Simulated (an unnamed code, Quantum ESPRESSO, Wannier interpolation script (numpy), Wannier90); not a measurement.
# Berry curvature and Hall response of CoH, part 2 of 2

Aim: the intrinsic anomalous Hall and Nernst conductivities of CoH, and how far they are converged.

Quantum ESPRESSO and Wannier90; PBEsol, plane waves, spinors with spin–orbit coupling; Wannier interpolation.

So far. Step 2 (SCF on spinors): The run ends ferromagnetic, in the typed pattern.

## (7) Hall conductivity by postw90

Level of this step: PBEsol plane-wave DFT on spinors with spin-orbit coupling, PseudoDojo norm-conserving fully relativistic potentials; Wannier interpolation, rigid bands, intrinsic parts; majority spin along the axis (Wannier90).

postw90 sums the same curvature point by point at zero temperature, here on a coarse mesh as a check of size and sign.

Contents of w.win:

```
(the same file with)
berry = true
berry_task = ahc
berry_kmesh = 24 24 24
berry_curv_adpt_kmesh = 3
berry_curv_adpt_kmesh_thresh = 100
fermi_energy_min = 17.0591
fermi_energy_max = 19.0591
fermi_energy_step = 0.1
```

The run is started by

```sh
$ OMP_NUM_THREADS=1 mpirun -n 2 postw90.x w > ahc.out
```

The program printed:

```text
[excerpt: banners, tables of k-points and intermediate centres left out]
                                    SYSTEM
                                    ------
                              Lattice Vectors (Ang)
                    a_1     0.000000   1.842962   1.842962
                    a_2     1.842962   0.000000   1.842962
                    a_3     1.842962   1.842962   0.000000
                   Unit Cell Volume:      12.51927  (Ang^3)
                        Reciprocal-Space Vectors (Ang^-1)
                    b_1    -1.704643   1.704643   1.704643
                    b_2     1.704643  -1.704643   1.704643
                    b_3     1.704643   1.704643  -1.704643
 *----------------------------------------------------------------------------*
 |   Site       Fractional Coordinate          Cartesian Coordinate (Ang)     |
 +----------------------------------------------------------------------------+
 | co   1   0.00000   0.00000   0.00000   |    0.00000   0.00000   0.00000    |
 | h    1   0.50000   0.50000   0.50000   |    1.84296   1.84296   1.84296    |
 *----------------------------------------------------------------------------*
 *-------------------------------- POSTW90 -----------------------------------*
 |  Number of Wannier Functions               :                20             |
 |  Number of electrons per state             :                 1             |
 |  Scissor shift applied to conduction bands :             0.000             |
 |  Number of valence bands                   :       not defined             |
 |  Fermi energy     :      21 steps from   17.059 to   19.059 eV             |
 |  Output verbosity (1=low, 5=high)          :                 1             |
 |  Timing Level (1=low, 5=high)              :                 1             |
[... cut ...]
 ==========     0.0097     0.0097  -281.4523
 Fermi energy (ev):   18.0591
  Points triggering refinement:    0( 0.00%)
 AHC (S/cm)       x          y          z
 ==========     0.0099     0.0099  -205.5615
 Fermi energy (ev):   18.1591
  Points triggering refinement:    2( 0.01%)
 AHC (S/cm)       x          y          z
 ==========    -1.8157    -1.8157   -72.5154
 Fermi energy (ev):   18.2591
  Points triggering refinement:    0( 0.00%)
 AHC (S/cm)       x          y          z
 ==========     0.0132     0.0132    48.3546
 Fermi energy (ev):   18.3591
  Points triggering refinement:    8( 0.06%)
 AHC (S/cm)       x          y          z
 ==========    -1.1761    -1.1761   300.1498
 Fermi energy (ev):   18.4591
  Points triggering refinement:   32( 0.23%)
 AHC (S/cm)       x          y          z
 ==========    -5.4610    -5.4610     4.5631
 Fermi energy (ev):   18.5591
  Points triggering refinement:  152( 1.10%)
 AHC (S/cm)       x          y          z
 ==========   -33.1996   -33.1996  1136.3710
 Fermi energy (ev):   18.6591
  Points triggering refinement:   16( 0.12%)
 AHC (S/cm)       x          y          z
 ==========    -1.8664    -1.8663   416.1962
 Fermi energy (ev):   18.7591
  Points triggering refinement:    0( 0.00%)
 AHC (S/cm)       x          y          z
 ==========     0.0057     0.0057   514.1487
 Fermi energy (ev):   18.8591
  Points triggering refinement:    0( 0.00%)
 AHC (S/cm)       x          y          z
 ==========     0.0052     0.0052   527.1795
 Fermi energy (ev):   18.9591
  Points triggering refinement:    0( 0.00%)
 AHC (S/cm)       x          y          z
 ==========     0.0051     0.0051   290.1596
 Fermi energy (ev):   19.0591
  Points triggering refinement:    0( 0.00%)
 AHC (S/cm)       x          y          z
 ==========     0.0046     0.0045   258.6286
 *===========================================================================*
 *===========================================================================*
 All done: postw90 exiting
```

T = 0 K, mesh [24, 24, 24]. Anomalous Hall conductivity against shift of the Fermi energy, zero at the Fermi energy typed for the model:

```
shift of the Fermi energy (eV)  yz = zx (S/cm)  xy (S/cm)
                        -1.000            15.4       -411
                        -0.900            63.7      -2516
                        -0.800            -0.3      -1471
                        -0.700               0       -630
                        -0.600               0       -644
                        -0.500             6.9       -801
                        -0.400               0       -528
                        -0.300            -0.8       -524
                        -0.200               2       -297
                        -0.100               0       -282
                         0.000               0       -206
                         0.100            -1.8      -72.5
                         0.200               0       48.4
                         0.300            -1.2        300
                         0.400            -5.5        4.6
                         0.500           -33.2       1136
                         0.600            -1.9        416
                         0.700               0        514
                         0.800               0        527
                         0.900               0        290
                         1.000               0        259
```

The scan is centred on the Fermi energy typed for the model. At zero temperature and on this coarse mesh it is a rough check.

## (8) Interpolation on dense meshes

Now the model is summed over the zone. Several meshes show the convergence; the finer ones use the symmetry of the state to skip equivalent points.

A script takes Wannier90's subspace and gauge as they are, with no iterations of its own, and reads the exact spin matrices. Pairs of states closer than 0.02 eV are damped in the spin and orbital sums (the key broadening serves the optics alone). Meshes are rounded to multiples of the Wannier mesh, and the results are averaged over the point group, which imposes its zeros and equalities. Vectors are given as (σ_yz, σ_zx, σ_xy). The axis is that of the majority spin, which the programs print as a positive magnetization (up less down electrons); the magnetic moment of electrons points against their spin, so papers that count along it give the other sign.

Contents of berry.in:

```
seed = w
model = wannier90
reduce_mesh = true
fermi_energy = 18.05911
temperature = 200
threads = 2
electrons = 10
moments = 0.000 0.000 1.197  0.000 0.000 -0.020
meshes = 30 30 30  66 66 66  96 96 96
outer_window = 5.29 69.03
frozen_window = 5.29 21.06
broadening = 0.05
plane = -0.0 -0.5 -0.5  0 1 0  0 0 1
plane_points = 61
node_window = 0.2
node_mesh = 14
```

The run is started by

```sh
$ python berry.py berry.in
```

The program printed:

```text
Wannier interpolation of Berry-phase quantities

 bands 42, functions 20, k-points 216 (6 6 6), neighbours 8
 states in the outer window: 34 to 40; frozen: 10 to 12
 subspace: Omega_I = 10.0044 A^2 [...]; least singular value of the projections 2.88e-01; [...]; share on the trial orbitals 0.9859
 total spread 16.0401 A^2
   n      centre (A)                     spread (A^2)
   1    0.0000    0.0000    0.0000     1.2006
   2    0.0000    0.0000    0.0000     1.2219
   3    0.0000    0.0000    0.0000     1.3436
   4    0.0000    0.0000    0.0000     1.3665
   5    0.0000    0.0000    0.0000     1.3436
   6    0.0000    0.0000    0.0000     1.3666
[...]
sums are averaged over 16 operations of the point group (8 with time reversal)
 Fermi level of the model for 10 electrons at 200 K: 18.0713 eV (+12 meV from the typed one)
 model ready after 8 s

 anomalous Hall conductivity at the Fermi level (S/cm)
   mesh            T = 0: yz          zx          xy    |  T: yz          zx          xy       seconds   points summed
   30   30   30          0.0         0.0      -278.8  |         0.0         0.0      -250.1       9.5     27000
   66   66   66          0.0         0.0      -295.1  |         0.0         0.0      -288.3       9.3     27216
   96   96   96          0.0         0.0      -308.7  |         0.0         0.0      -299.7      26.0     75384
 mesh 30 30 30: spin Hall z:xy x:yz y:zx     106.1     472.0     472.0; orbital    2605.0    2667.9    2663.5; Nernst   0.000   0.000  -0.120
 mesh 66 66 66: spin Hall z:xy x:yz y:zx     105.4     464.7     444.5; orbital    2598.6    2666.3    2664.9; Nernst   0.000   0.000  -0.218
 mesh 96 96 96: spin Hall z:xy x:yz y:zx     113.4     467.8     453.2; orbital    2602.4    2673.2    2672.0; Nernst   0.000   0.000  -0.197
 largest part removed by the averaging on the shifted mesh 30 30 30 (noise of model and mesh): ahc 17, shc 50, ohc 31

 at the Fermi level, T = 200 K: states below 10.000, density of states 1.221 /eV a cell
 anomalous Nernst conductivity yz zx xy (A/(m K)):     0.000     0.000    -0.197
 plasma energies xx yy zz (eV):    6.145    6.145    6.138
 spin moment of the model (muB):    0.000    0.000    1.195
 orbital moment about the atoms (muB):   0.0000   0.0000   0.0510
 spin Hall conductivity ((hbar/e) S/cm); rows current, columns field
   x         0.0        0.0        0.0
             0.0        0.0      467.8
             0.0     -453.2        0.0
   y         0.0        0.0     -467.8
             0.0        0.0        0.0
           453.2        0.0        0.0
   z         0.0      113.4        0.0
          -113.4        0.0        0.0
             0.0        0.0        0.0
 orbital (atom-centred) Hall conductivity ((hbar/e) S/cm); rows current, columns field
   x         0.0        0.0        0.0
             0.0        0.0     2673.2
             0.0    -2672.0        0.0
   y         0.0        0.0    -2673.2
             0.0        0.0        0.0
          2672.0        0.0        0.0
   z         0.0     2602.4        0.0
         -2602.4        0.0        0.0
             0.0        0.0        0.0
[...]
curvature map on 61 x 61 points: largest |Omega| x y z (A^2)       79.2       50.1       61.9

 touching points of neighbouring bands within 0.2 eV: 19 found (3 s; the search isn't exhaustive)
    k (fractional)              lower band  E-EF (eV)  Chern number
   0.0856  -0.2103   0.2959       10      -0.149 line or unresolved
  -0.2103   0.0856   0.2959       10      -0.149 line or unresolved
   0.2103  -0.4938   0.2959       10      -0.149 line or unresolved
  -0.4938   0.2103   0.2959       10      -0.149 line or unresolved
   0.3621   0.3621   0.0000       10       0.174       -1
  -0.3462  -0.3462   0.0000       11       0.147       -1
  -0.0856   0.2103  -0.2959       10      -0.149 line or unresolved
   0.2103  -0.0856  -0.2959       10      -0.149 line or unresolved
  -0.3621  -0.3621   0.0000       10       0.174       +1
   0.4938  -0.2103  -0.2959       10      -0.149 line or unresolved
  -0.2103   0.4938  -0.2959       10      -0.149 line or unresolved
  -0.0603   0.4364   0.3761        9       0.154 line or unresolved
   0.4364  -0.0603   0.3761        9       0.154 line or unresolved
  -0.4383  -0.0586  -0.4969        9       0.164 line or unresolved
  -0.0586  -0.4383  -0.4969        9       0.164 line or unresolved
  -0.4132   0.0797  -0.3335        9       0.023 line or unresolved
   0.0797  -0.4132  -0.3335        9       0.023 line or unresolved
  -0.4343   0.0621  -0.3723        9       0.144 line or unresolved
   0.0621  -0.4343  -0.3723        9       0.144 line or unresolved

 done after 57 s
```

It took 58 s on 2 threads; peak memory 0.34 GiB; 1.8 min of CPU time.

The model could not be held against a path, so its sums are not taken as properties.

This step gave:

```
least singular value of the projections : 0.2880
```

## (9) Spin Hall conductivity by postw90

postw90 gives one component by its own formula, as a check of size and sign.

Contents of w.win:

```
(the same file with)
berry = true
berry_task = shc
shc_method = qiao
berry_kmesh = 24 24 24
shc_alpha = 1
shc_beta = 2
shc_gamma = 3
kubo_adpt_smr = false
kubo_smr_fixed_en_width = 0.05
fermi_energy_min = 17.0591
fermi_energy_max = 19.0591
fermi_energy_step = 0.1
```

The run is started by

```sh
$ OMP_NUM_THREADS=1 mpirun -n 2 postw90.x w > shc.out
```

The program printed:

```text
[excerpt: banners, tables of k-points and intermediate centres left out]
                                    SYSTEM
                                    ------
                              Lattice Vectors (Ang)
                    a_1     0.000000   1.842962   1.842962
                    a_2     1.842962   0.000000   1.842962
                    a_3     1.842962   1.842962   0.000000
                   Unit Cell Volume:      12.51927  (Ang^3)
                        Reciprocal-Space Vectors (Ang^-1)
                    b_1    -1.704643   1.704643   1.704643
                    b_2     1.704643  -1.704643   1.704643
                    b_3     1.704643   1.704643  -1.704643
 *----------------------------------------------------------------------------*
 |   Site       Fractional Coordinate          Cartesian Coordinate (Ang)     |
 +----------------------------------------------------------------------------+
 | co   1   0.00000   0.00000   0.00000   |    0.00000   0.00000   0.00000    |
 | h    1   0.50000   0.50000   0.50000   |    1.84296   1.84296   1.84296    |
 *----------------------------------------------------------------------------*
 *-------------------------------- POSTW90 -----------------------------------*
 |  Number of Wannier Functions               :                20             |
 |  Number of electrons per state             :                 1             |
 |  Scissor shift applied to conduction bands :             0.000             |
 |  Number of valence bands                   :       not defined             |
 |  Fermi energy     :      21 steps from   17.059 to   19.059 eV             |
 |  Output verbosity (1=low, 5=high)          :                 1             |
 |  Timing Level (1=low, 5=high)              :                 1             |
[... cut ...]
 +----------------------------------------------------------------------------+
 | Completeness relation is fully satisfied [Eq. (B1), PRB 56, 12847 (1997)]  |
 +----------------------------------------------------------------------------+
 |                  b_k Vectors (Ang^-1) and Weights (Ang^2)                  |
 |                  ----------------------------------------                  |
 |            No.         b_k(x)      b_k(y)      b_k(z)        w_b           |
 |            ---        --------------------------------     --------        |
 +----------------------------------------------------------------------------+
 |                           b_k Directions (Ang^-1)                          |
 |                           -----------------------                          |
 |            No.           x           y           z                         |
 |            ---        --------------------------------                     |
 +----------------------------------------------------------------------------+
 Reading restart information from file w.chk :
 written on   at 20:24:26 ... done
 Reading overlaps from w.mmn in get_AA_R
 Reading spin matrices from w.spn in get_SS_R : Created
 Reading spin matrices from w.spn in get_SHC_R : Created
 Reading overlaps from w.mmn in get_SHC_R
 Properties calculated in module  b e r r y
   * Spin Hall Conductivity
     Qiao's SHC (Phys.Rev.B 98.214402)
     Fermi energy scan
 Calculation started
 Interpolation grid: 24 24 24
 Using fixed smearing
       fixed smearing width    0.050 eV
 Output data files related to Spin Hall conductivity:
   * w-shc-fermiscan.dat
 All done: postw90 exiting
```

T = 0 K, mesh [24, 24, 24]. Spin Hall conductivity, z:xy against shift of the Fermi energy, zero at the Fermi energy typed for the model:

```csv
shift of the Fermi energy (eV),"spin Hall conductivity, z:xy ((hbar/e) S/cm)"
-1.000,275
-0.900,1154
-0.800,323
-0.700,135
-0.600,49
-0.500,-168
-0.400,33.7
-0.300,-174
-0.200,41.3
-0.100,7.4
0.000,73.8
0.100,160
0.200,192
0.300,270
0.400,353
0.500,1770
0.600,472
0.700,328
0.800,310
0.900,188
1.000,163
```

The scan is centred on the Fermi energy typed for the model. At zero temperature and on this coarse mesh it is a rough check.

## (10) What came out

| Quantity | Value |
| --- | --- |
| Hall conductivities | none obtained |

No Hall value is taken from this chain: the model could not be checked on a path, as told above.

[Logs and program files are shortened in this print: banners, set-up blocks, solver, clock and traceback lines can be left out without a mark of their own.]

[Logs are printed without paths, hosts, clocks, repeated set-up lines and the standing remarks that a program may print on its own settings, such as how far it seeks lower states.]

[Hosts, paths, dates, database ids (printed as entryN), source tags and the programs' standing remarks are cut or masked in the printed files.]

[Where a cell is said to come from a database of computed structures, the database is the Materials Project.]

[Lattice constants of own cells that a recipe calls measured were typed without a cited source.]

[This study's Quantum ESPRESSO runs used version 7.5.]
